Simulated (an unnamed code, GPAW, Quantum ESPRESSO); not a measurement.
# Bilayer T-SnS2: surface electronic structure, part 6 of 7

Aim: the bands that angle-resolved photoemission would see on bilayer T-SnS2, and the vacuum level. Spin–orbit coupling is left out of the bands unless a step names it.

unnamed code, Quantum ESPRESSO 7.5 and GPAW 26.7.0; DFT, LDA, plane-wave PAW, default files, scalar-relativistic (the session's first sound run).

So far. Step 4 (Bands by layer): The largest force component on a free atom is 0.107 eV/Å. The relaxation held a dispersion term that this run leaves out, so the two needn't agree; the term doesn't enter the levels.

### Step 9. The same cell in GPAW

This step: DFT, LDA, PAW datasets of GPAW, plane waves, scalar-relativistic (GPAW 26.7.0).

GPAW, with its own PAW datasets and plane waves, is a further check on the main run's cell.

File run.py:

```python
import json
import numpy as np
from ase import Atoms
from ase.parallel import paropen
from gpaw import GPAW, PW, FermiDirac, Mixer, MixerDif, setup_paths

atoms = Atoms(['S', 'Sn', 'S', 'S', 'Sn', 'S'],
              cell=[[3.639, 0.0, 0.0], [-1.8195, 3.151466, 0.0], [0.0, 0.0, 23.802]],
              scaled_positions=[[0.333333, 0.666667, 0.67165], [-0.0, -0.0, 0.610697], [0.666667, 0.333333, 0.549592], [0.333333, 0.666667, 0.450408], [0.0, 0.0, 0.389303], [0.666667, 0.333333, 0.32835]],
              pbc=(True, True, True))
params = dict(mode=PW(420),
              xc='LDA',
              kpts={'size': (12, 12, 1), 'gamma': True},
              occupations=FermiDirac(0.02),
              nbands=-9,
              maxiter=200,
              txt='gs.txt',
              mixer=Mixer(0.05, 8, 80))
atoms.calc = calc = GPAW(**params)
atoms.get_potential_energy()
ef = calc.get_fermi_level()
nk, ns = len(calc.get_ibz_k_points()), calc.get_number_of_spins()
out = dict(free=atoms.get_potential_energy(force_consistent=True), ef=ef, nel=calc.get_number_of_electrons(), cell=atoms.cell[:], frac=atoms.get_scaled_positions(wrap=False),
           eig=[[calc.get_eigenvalues(k, s) for k in range(nk)] for s in range(ns)], forces=atoms.get_forces(apply_constraint=False))
out['v'] = calc.get_electrostatic_potential().mean(axis=(0, 1))
out['site_potential'] = calc.get_atomic_electrostatic_potentials()
dos = calc.dos(shift_fermi_level=False)
e = ef + np.arange(-30, 12, 0.05)
out['e'], out['dos'] = e - ef, dos.raw_dos(e, width=0.12)
kpts = [[0.333333, 0.333333, 0.0], [0.316667, 0.316667, 0.0], [0.3, 0.3, 0.0], [0.283333, 0.283333, 0.0], ..., [0.35, 0.3, 0.0]]  # list cut here
bands = calc.fixed_density(kpts=kpts, symmetry='off', txt='bands.txt', convergence={'bands': -2})
out['band_e'] = [[bands.get_eigenvalues(k, s) for k in range(len(kpts))] for s in range(ns)]
bands.write('bands.gpw', mode='all')
with paropen('out.json', 'w') as f:
    json.dump(out, f, default=lambda a: a.tolist())
```

On the command line:

```
$ OMP_NUM_THREADS=1 mpirun -n 4 gpaw python run.py > run.log
```

Numbers of over 12 decimals in the logs are rounded to 6 here.

The program printed:

```text
__  _  _
 | _ |_)|_||  |
 |__||  | ||/\| - 26.7.0

units:  Angstrom and eV
cores:  4
OpenMP: True

Versions:

Paths:

Git-hashes:

OMP_NUM_THREADS: 1

Environment variables:
  GPAW_CPUPY:          False
  GPAW_DEBUG:          False
  GPAW_MPI_BACKEND:    cgpaw
  GPAW_MPI_OPTIONS:    None
  GPAW_NO_C_EXTENSION: False
  GPAW_NO_GPU_MPI:     False
  GPAW_TRACE:          False
  GPAW_USE_GPUS:       False

Input parameters:
  mode=PW(ecut=420.0),
  kpts=MonkhorstPack(size=(12, 12, 1), gamma=True),
  maxiter=200,
  mixer=Pulay(name='pulay', nmaxold=8, beta=0.05, weight=80, sigma=0.015, g_ss=None),
  nbands=-9,
  occupations=Occupations(name='fermi-dirac', width=0.02, fixmagmom=False),
  xc=XC(name='LDA')

Diagonalizing LCAO Hamiltonian
Converting LCAO to pw mode

         S

       Sn
            S

         S

       Sn

            S

Atoms  # Å, Bohr magnetons
|   | symbol |         x |        y |         z |    initial magnetic moments |
|---|--------|-----------|----------|-----------|-----------------------------|
| 0 |      S | -0.000002 | 2.100978 | 15.986613 | ( 0.0000,  0.0000,  0.0000) |
| 1 |     Sn |  0.000000 | 0.000000 | 14.535810 | ( 0.0000,  0.0000,  0.0000) |
| 2 |      S |  1.819502 | 1.050488 | 13.081389 | ( 0.0000,  0.0000,  0.0000) |
| 3 |      S | -0.000002 | 2.100978 | 10.720611 | ( 0.0000,  0.0000,  0.0000) |
| 4 |     Sn |  0.000000 | 0.000000 |  9.266190 | ( 0.0000,  0.0000,  0.0000) |
| 5 |      S |  1.819502 | 1.050488 |  7.815387 | ( 0.0000,  0.0000,  0.0000) |

Unit cell  # Å
| periodic |         x |        y |         z |   lengths |     angles |
|----------|-----------|----------|-----------|-----------|------------|
|      yes |  3.639000 | 0.000000 |  0.000000 |  3.639000 |  90.000000 |
|      yes | -1.819500 | 3.151466 |  0.000000 |  3.639000 |  90.000000 |
|      yes |  0.000000 | 0.000000 | 23.802000 | 23.802000 | 120.000003 |

Number of symmetries: 2
Symmetry operations  # r_c * U_cc + t_c -> r_c
|   | kind |            matrix            |
|---|------|------------------------------|
| 0 |  E   |  1, 0, 0,  0, 1, 0,  0, 0, 1 |
| 1 |  i   | -1, 0, 0,  0,-1, 0,  0, 0,-1 |

BZ-sampling:
  Number of BZ points: 144
  Number of IBZ points: 74

  Monkhorst-Pack size: [12, 12, 1]
  Monkhorst-Pack shift: [0.041667, 0.041667, 0.0]

K-points  # in reciprocal-cell coordinates
|     |                                coordinates |     weight |
|-----|--------------------------------------------|------------|
|   0 | ( -0.00000000,  -0.00000000,   0.00000000) | 0.00694444 |
|   1 | ( -0.00000000,   0.08333333,   0.00000000) | 0.01388889 |
|   2 | ( -0.00000000,   0.16666667,   0.00000000) | 0.01388889 |
|   3 | ( -0.00000000,   0.25000000,   0.00000000) | 0.01388889 |
|   4 | ( -0.00000000,   0.33333333,   0.00000000) | 0.01388889 |
|   5 | ( -0.00000000,   0.41666667,   0.00000000) | 0.01388889 |
|   6 | ( -0.00000000,   0.50000000,   0.00000000) | 0.00694444 |
|   7 | (  0.08333333,  -0.41666667,   0.00000000) | 0.01388889 |
|   8 | (  0.08333333,  -0.33333333,   0.00000000) | 0.01388889 |
|   9 | (  0.08333333,  -0.25000000,   0.00000000) | 0.01388889 |
| ... |                                            |            |
|  73 | (  0.50000000,   0.50000000,   0.00000000) | 0.00694444 |

Plane wave coefficients: 5386
Cutoff: 420.0 eV

Spin-components: 1 (collinear spins)
Bands:           35
Projectors:      32
Spin-degeneracy: 2
Datatype:        complex128

  Storage: CPU
  Wave functions: 217_104_160 bytes (54_276_040 per core)
  Projectors: 161_277_376 bytes (40_319_344 per core)

Parallelization:
  kpt:    4
  domain: 1
  band:   1

Density:
  Valence electrons: 52.0
  Components: 1
  Grid points: [ 18  18 120]
  Charge: 0.0  # |e|

Potential:
  Grid points: [ 18  18 120]

species:
  S:
    name:    Sulfur
    Z:       16.0
    valence: 6
    core:    10
    charge:  0.0  # [|e|]
    file:    S.LDA.gz
    compensation charges:
      type: gauss
      rc: 0.24  # [Å]
      lmax: 2
    cutoffs:
      filter: 1.77  # [Å]
      core: 1.66  # [Å]
    projectors
    | kind |    occ | energy [eV] | rcut [Å] |
    |------|--------|-------------|----------|
    |   3s |  2.000 |     -17.278 |    0.974 |
    |   3p |  4.000 |      -7.106 |    0.979 |
    |    s |        |       9.933 |    0.974 |
    |    p |        |      20.105 |    0.979 |
    |    d |        |       0.000 |    0.900 |

    Using partial waves for S as LCAO basis

  Sn:
    name:    Tin
    Z:       50.0
    valence: 14
    core:    36
    charge:  0.0  # [|e|]
    file:    Sn.LDA.gz
    compensation charges:
      type: gauss
      rc: 0.38  # [Å]
      lmax: 2
    cutoffs:
      filter: 2.23  # [Å]
      core: 2.35  # [Å]
    projectors
    | kind |    occ | energy [eV] | rcut [Å] |
    |------|--------|-------------|----------|
    |   5s |  2.000 |     -10.799 |    1.201 |
    |   5p |  2.000 |      -3.869 |    1.270 |
    |   4d | 10.000 |     -25.910 |    1.185 |
    |    s |        |      16.413 |    1.201 |
    |    p |        |      23.342 |    1.270 |
    |    d |        |       1.302 |    1.185 |

    Using partial waves for Sn as LCAO basis

Reference energy: -379029.509396  # eV

eigensolver:
  PPCG
  Converge bands: occupied
  niter=2

density mixing:
  Pulay-Mixer
  Linear mixing parameters: 0.05
  Old densities: 8
  Fourier metric: weight=80, sigma=0.015

occupation numbers:
  Fermi-Dirac:
    width: 0.0200  # eV

poisson solver:
  ecut: 3360.0  # eV

xc functional:
  name: None

convergence criteria:
- Maximum [total energy] change in last 3 cyles: 0.0005 eV / valence electron
- Maximum integral of absolute [dens]ity change: 0.0001 electrons / valence electron
- Maximum integral of absolute [eigenst]ate change: 4e-08 eV^2 / valence electron
maximum number of iterations: 200

SCF iterations
|iter     |      energy | eigst |  dens |
|---------|-------------|-------|-------|
|iter:   1|  -31.093197 | +0.20 |       |
|iter:   2|  -30.973851 | -1.48 | -1.15 |
|iter:   3|  -30.442726 | -1.97 | -1.21 |
|iter:   4|  -30.322885 | -1.89 | -1.40 |
|iter:   5|  -30.265306 | -2.51 | -1.65 |
|iter:   6|  -30.285008 | -2.54 | -1.87 |
|iter:   7|  -30.271028c| -3.80 | -2.04 |
|iter:   8|  -30.254210 | -3.13 | -2.20 |
|iter:   9|  -30.253707c| -4.27 | -2.90 |
|iter:  10|  -30.253706c| -5.77 | -3.15 |
|iter:  11|  -30.253695c| -5.72 | -3.33 |
|iter:  12|  -30.253697c| -6.91 | -3.81 |
|iter:  13|  -30.253701c| -6.63 | -3.87 |
|iter:  14|  -30.253701c| -7.68c| -4.35c|

Converged in 14 steps
Energy contributions relative to reference atoms: (reference = -379029.509396)

Energy contributions:
  Kinetic:          44.815280
  Coulomb:         -40.115465
  Zero:              0.065832
  External:          0.000000
  Xc:              -35.019349
  Entropy:          -0.000000
  Spinorbit:         0.000000
  ----------------------------
  Free energy:     -30.253701
  Extrapolated:    -30.253701

dipole moment: (-12.196741, -21.125371, 0.000037)  # |e|*Ang

Fermi level: -0.239
Eigenvalues  # (at kpt = [-0.000, -0.000, 0.000])
| band index |      eig [eV] | occ [0-2] |
|------------|---------------|-----------|
|          0 |       -22.017 |     2.000 |
|        ... |               |           |
|         18 |        -2.080 |     2.000 |
|         19 |        -1.893 |     2.000 |
|         20 |        -1.893 |     2.000 |
|         21 |        -1.598 |     2.000 |
|         22 |        -1.598 |     2.000 |
|         23 |        -1.418 |     2.000 |
|         24 |        -1.413 |     2.000 |
|         25 |        -1.413 |     2.000 |
|         26 |         0.829 |     0.000 |
|         27 |         1.717 |     0.000 |
|         28 |         2.265 |     0.000 |
|         29 |         2.323 |     0.000 |
|         30 |         3.745 |     0.000 |
|         31 |         3.745 |     0.000 |
|         32 |         4.107 |     0.000 |
|         33 |         4.107 |     0.000 |
|         34 |         5.118 |     0.000 |

Gap: 1.274 eV
Transition (v -> c):
  (s=0, k=34, n=25, [0.25, -0.17, 0.00]) -> (s=0, k=6, n=26, [-0.00, 0.50, 0.00])
Direct/indirect transitions are different
Direct gap: 1.673 eV
Transition at: (s=0, k=67, n=25, [0.50, -0.00, 0.00])

Forces  # eV/Ang
|        x |        y |        z |
|----------|----------|----------|
|  0.00001 | -0.00000 |  0.07813 |  # S    0
| -0.00000 | -0.00000 |  0.08820 |  # Sn   1
| -0.00001 |  0.00001 |  0.06632 |  # S    2
|  0.00001 | -0.00001 | -0.06632 |  # S    3
|  0.00000 |  0.00000 | -0.08820 |  # Sn   4
| -0.00001 |  0.00000 | -0.07813 |  # S    5

  Forces:   0.482  #

Max RSS: 382.867  # MiB
```

Numbers from this step:

* free energy: -30.25 eV
* Fermi energy: -0.2395 eV
* gap on the k-mesh: 1.274 eV
* ionisation potential, upper face: 6.581 eV
* upper vacuum level less the lowest empty level (Kohn–Sham affinity): 5.345 eV
* ionisation potential, lower face: 6.581 eV
* gap on the path: 1.237 eV

A(k,E), total over k along the path and E. Zero: valence-band maximum.

Values in eV⁻¹, 12 rows by 16 columns, each cell a mean:
```
0.43 0.62 0.82 1.39 2.37 2.21 2.18 2.26 2.02 1.67 1.61 1.45 1.36 1.66 0.67 0.40
0.23 0.21 0.21 0.27 0.52 1.56 1.63 1.73 1.08 0.44 0.38 0.59 0.73 0.30 0.18 0.22
0.90 1.04 1.37 1.55 1.59 1.60 1.43 1.51 1.54 1.07 0.51 0.23 0.20 0.29 0.86 0.90
0.85 0.77 0.48 0.32 0.28 0.41 0.90 0.63 0.38 0.83 1.36 1.52 1.45 1.54 0.99 0.85
0.26 0.25 0.28 0.41 0.51 0.49 0.54 0.51 0.49 0.43 0.39 0.48 0.55 0.34 0.25 0.26
1.66 1.69 1.69 1.64 2.29 3.54 4.85 4.02 2.63 2.41 2.37 2.13 1.98 1.77 1.63 1.65
1.67 1.46 1.84 2.81 2.94 3.75 3.42 3.96 3.79 2.18 1.57 1.76 1.90 1.95 1.84 1.70
0.58 1.37 1.87 1.70 2.56 1.51 0.60 0.87 2.01 2.68 2.67 2.34 2.20 1.82 1.17 0.56
2.53 2.38 2.04 2.22 1.12 0.23 0.17 0.19 0.57 1.36 1.28 1.26 1.36 1.82 2.10 2.49
2.55 2.08 1.67 0.79 0.31 0.55 0.69 0.64 0.39 0.59 1.26 1.22 1.01 1.14 2.03 2.58
0.31 0.36 0.32 0.80 1.33 1.05 0.85 0.92 1.24 1.16 0.49 0.70 0.91 0.83 0.53 0.31
0.08 0.29 1.40 1.06 0.39 0.34 0.37 0.35 0.34 0.66 1.41 0.85 0.30 0.16 0.09 0.08
```
Columns: k along the path (Å⁻¹) from 0 to 2.72; rows upwards: E (eV) from -6.91 to 5.14.

Peaks of A(k,E) at the labelled points: for each region the eleven nearest the zero at most, each over 6 % of that point's highest, and the highest may be left out; weight and spread sum the levels within three half widths or 0.3 eV, so near peaks share levels. Peaks of the spectral function, the first 40 of 67 rows:

```csv
point,weight on,E (eV),A (1/eV),weight near the peak,rms spread of levels (eV)
K,total,-4.49,3.714,3,0.251
K,total,-3.83,4.857,4,0.194
K,total,-1.57,3.358,2,0
K,total,-0.45,3.331,2,0
K,total,1.79,1.708,1,0
K,total,2.87,1.699,1,0
K,top,-4.49,1.028,0.812,0.251
K,top,-3.83,1.625,1.297,0.183
K,top,-1.57,1.117,0.669,0
K,top,-0.45,0.944,0.562,0
K,top,1.79,0.549,0.321,0
K,top,2.87,0.579,0.342,0
K,middle,-4.49,1.659,1.375,0.25
K,middle,-3.87,1.626,1.406,0.213
K,middle,-1.57,1.124,0.661,0
K,middle,-0.45,1.443,0.876,0
K,middle,1.79,0.611,0.358,0
K,middle,2.87,0.54,0.316,0
Γ,total,-5.87,1.673,1,0
Γ,total,-4.81,1.689,1,0
Γ,total,-1.79,2.137,1,0
Γ,total,-0.89,6.704,9,0.264
Γ,total,-0.47,7.677,9,0.264
Γ,total,1.87,1.843,1,0
Γ,total,2.75,2.111,2,0.274
Γ,total,3.33,3.43,3,0.273
Γ,total,4.79,3.664,3,0.171
Γ,top,-5.87,0.532,0.317,0
Γ,top,-4.81,0.602,0.36,0
Γ,top,-1.81,0.66,0.323,0
Γ,top,-0.51,2.479,2.616,0.235
Γ,top,1.87,0.633,0.346,0
Γ,top,2.75,0.77,0.634,0.268
Γ,top,3.33,1.032,0.972,0.285
Γ,top,4.79,1.343,1.109,0.171
Γ,middle,-5.87,0.609,0.366,0
Γ,middle,-4.81,0.484,0.281,0
Γ,middle,-1.79,0.818,0.353,0
Γ,middle,-1.01,3.128,2.418,0.172
Γ,middle,-0.41,2.876,2.418,0.209
```

The planar mean, electrostatic potential oscillates, so the rows of the table below give means over windows of 1.74 Å about each position, cut where the curve ends. Its maxima inside the range that stand out by 2 % of the span (Å: eV): 8.4: -4.84, 10.1: -4.85, 11.9: 4.54, 13.7: -4.85, 15.4: -4.84. Its minima: 7.8: -13.1, 9.2: -15.9, 10.7: -13.1, 13.1: -13.1, 14.6: -15.9, 16.0: -13.1.

From the valence-band maximum. The planar mean, electrostatic potential by z; means over each step:

z (Å), planar mean, electrostatic potential (eV) and a bar from the least value:
```
     0.87        6.6 ##############################
     2.61        6.6 ##############################
     4.35        6.6 ##############################
     6.09        6.1 #############################
     7.83       -5.9 #######
     9.57      -10.0 
    11.31       -2.4 ##############
    13.05       -5.7 ########
    14.79      -10.0 
    16.53       -2.3 ##############
    18.27        6.5 ##############################
    20.01        6.6 ##############################
    21.75        6.6 ##############################
    23.49        6.6 ##############################
```

The DOS has structure finer than the step of the table below, so its rows give means over 1 eV, whole bins alone (the curve runs from -22.4 to 4.79 eV). Peaks (eV: height): -20.9: 74.5.

The DOS by E, zero at the valence-band maximum; means over each step:

E (eV), DOS (states/eV/cell) and a bar:
```
      -21       20.0 ##############################
      -20        0.0 
      -19        0.0 
      -18        0.0 
      -17        0.0 
      -16        0.0 
      -15        0.0 
      -14        0.7 #
      -13        1.5 ##
      -12        3.4 #####
      -11        2.4 ####
      -10        0.0 
       -9        0.0 
       -8        0.1 
       -7        2.2 ###
       -6        1.3 ##
       -5        1.7 ###
       -4        2.8 ####
       -3        4.1 ######
       -2        3.6 #####
       -1        5.7 #########
        0        2.5 ####
        1        0.2 
        2        2.7 ####
        3        1.1 ##
        4        0.9 #
```

Levels are drawn here with a half width of 0.2 eV, so heights of A(k,E) don't compare between steps with other widths.

(Part 6 of 7 ends here.)

[Logs are printed without paths, hosts, clocks, repeated set-up lines and the standing remarks that a program may print on its own settings, such as how far it seeks lower states.]

[Hosts, paths, dates, database ids (printed as entryN), source tags and the programs' standing remarks are cut or masked in the printed files.]

[Maps of the electrostatic potential energy from the unnamed code leave out the sawtooth potential of an applied field or a dipole correction, so their vacuum need not be flat; work functions include it.]
